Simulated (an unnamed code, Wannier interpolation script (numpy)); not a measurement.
# MnGa: Hall response at cheaper and tighter settings, part 3 of 3

Aim: repeat the whole chain for MnGa with tighter settings, and see what each step buys.

unnamed code; PBE, plane waves, spinors with spin–orbit coupling; Wannier interpolation.

So far. Step 10 (Interpolation on dense meshes): On the meshes from coarse to fine the spin Hall component z:xy at 100 K reads -27, -18 and -16 (hbar/e) S/cm. The value is small, and the last step changes it by about 2.

## 11. Side by side

```
                                run  Hall conductivity along the spin axis (S/cm)  spin Hall conductivity ((hbar/e) S/cm)  miss along the path near the Fermi energy, r.m.s. (eV)  core-minutes
   910 eV, SCF 7×7×4, Wannier 5×5×3                                          -292                                     -42                                                  0.0456           5.4
  1040 eV, SCF 9×9×5, Wannier 6×6×4                                          -263                                     -36                                                  0.0129           9.1
1310 eV, SCF 11×11×7, Wannier 7×7×4                                          -283                                     -16                                                  0.0144            14
```

The runs together. Anomalous Hall conductivity against shift of the Fermi energy, zero at the neutral filling:

```
shift of the Fermi energy (eV)  910 eV, SCF 7×7×4, Wannier 5×5×3 (S/cm)  1040 eV, SCF 9×9×5, Wannier 6×6×4 (S/cm)  1310 eV, SCF 11×11×7, Wannier 7×7×4 (S/cm)
                         -1.50                                      785                                       778                                         624
                         -1.40                                      396                                       537                                         400
                         -1.30                                      396                                       490                                         147
                         -1.20                                     87.6                                      45.2                                       -12.4
                         -1.10                                     -180                                      -237                                        -439
                         -1.00                                     -152                                      -121                                        -236
                         -0.90                                     -352                                      -321                                        -450
                         -0.80                                     -384                                      -505                                        -296
                         -0.65                                     -183                                      -140                                        -112
                         -0.55                                    -69.8                                     -91.7                                       -93.4
                         -0.45                                     -148                                      -165                                        -194
                         -0.35                                     -185                                      -133                                        -120
                         -0.25                                     -190                                      -212                                        -145
                         -0.15                                     -176                                      -262                                        -156
                         -0.05                                     -236                                      -301                                        -259
                          0.00                                     -292                                      -263                                        -283
                          0.05                                     -369                                      -392                                        -324
                          0.15                                     -611                                      -473                                        -518
                          0.25                                     -244                                      -342                                        -344
                          0.35                                     -331                                      -692                                        -399
                          0.45                                     -566                                     -1152                                        -472
                          0.55                                    -1134                                      -956                                        -761
                          0.65                                     -882                                      -411                                        -922
                          0.80                                     -368                                      -170                                        -351
                          0.90                                     -311                                      -213                                        -236
                          1.00                                     -265                                      -356                                        -190
                          1.10                                     -272                                      -222                                        -218
                          1.20                                     -378                                      -247                                        -212
                          1.30                                    -1926                                      -266                                        -252
                          1.40                                     -343                                      -235                                        -300
                          1.50                                     -429                                      -208                                        -294
```

## 12. Outcome

```
Hall conductivity along the spin axis, 910 eV, SCF 7×7×4, Wannier 5×5×3    : -292 S/cm
Hall conductivity along the spin axis, 1040 eV, SCF 9×9×5, Wannier 6×6×4   : -263 S/cm
Hall conductivity along the spin axis, 1310 eV, SCF 11×11×7, Wannier 7×7×4 : -283 S/cm
```

**Reading.** From the first to the last of the runs compared the Hall conductivity along the spin axis goes from -292 to -283 S/cm, at 2.6 times the cost; the last two runs differ by about 20, less than the last mesh step of their own sums (25), so at the Fermi energy no effect of these settings is shown. In doubt for 910 eV, SCF 7×7×4, Wannier 5×5×3: the spin Hall value (not converged in the mesh; on the coarsest mesh the averaging over the point group removed a part that isn't small against it). In doubt for 1040 eV, SCF 9×9×5, Wannier 6×6×4: the spin Hall value (not converged in the mesh; on the coarsest mesh the averaging over the point group removed a part that isn't small against it). In doubt for 1310 eV, SCF 11×11×7, Wannier 7×7×4: the spin Hall value (on the coarsest mesh the averaging over the point group removed a part that isn't small against it). The spin Hall value goes -42? → -36? → -16? (? marks a value in doubt). The net moment goes 2.18 → 2.10 → 2.30 μB, and the miss along the path 46 → 13 → 14 meV. Only the intrinsic part is computed; wherever there are carriers, scattering adds side-jump and skew parts of either sign. The typed magnetic state was kept; it was not shown to be the lowest, and a real sample may order otherwise. The cell comes from a database of computed structures and need not be a phase that has been made.

Wall times in the study that this comes from, which may hold more runs than are used here (PBE, spin-orbit, MnGa, 2 atoms), all on 2 threads of Arm Neoverse V2, shared host:

| program | run | k-mesh | cutoff | wall time |
| --- | --- | --- | --- | --- |
| unnamed code | SCF and Wannier overlaps, from a saved state | 7×7×4 | 910 eV | 80 s |
| Wannier interpolation script | sums over meshes up to 75×75×45 | 5×5×3 | 910 eV | 48 s |
| Wannier interpolation script | sums over meshes up to 72×72×48 | 6×6×4 | 1040 eV | 62 s |
| Wannier interpolation script | sums over meshes up to 77×77×44 | 7×7×4 | 1310 eV | 66 s |

Each time is that of one step. Some steps read the files of earlier runs, which need not all be listed here.

[Logs and program files are shortened in this print: banners, set-up blocks, solver, clock and traceback lines can be left out without a mark of their own.]

[Logs are printed without paths, hosts, clocks, repeated set-up lines and the standing remarks that a program may print on its own settings, such as how far it seeks lower states.]

[Hosts, paths, dates, database ids (printed as entryN), source tags and the programs' standing remarks are cut or masked in the printed files.]

[Where a cell is said to come from a database of computed structures, the database is the Materials Project.]

[Lattice constants of own cells that a recipe calls measured were typed without a cited source.]
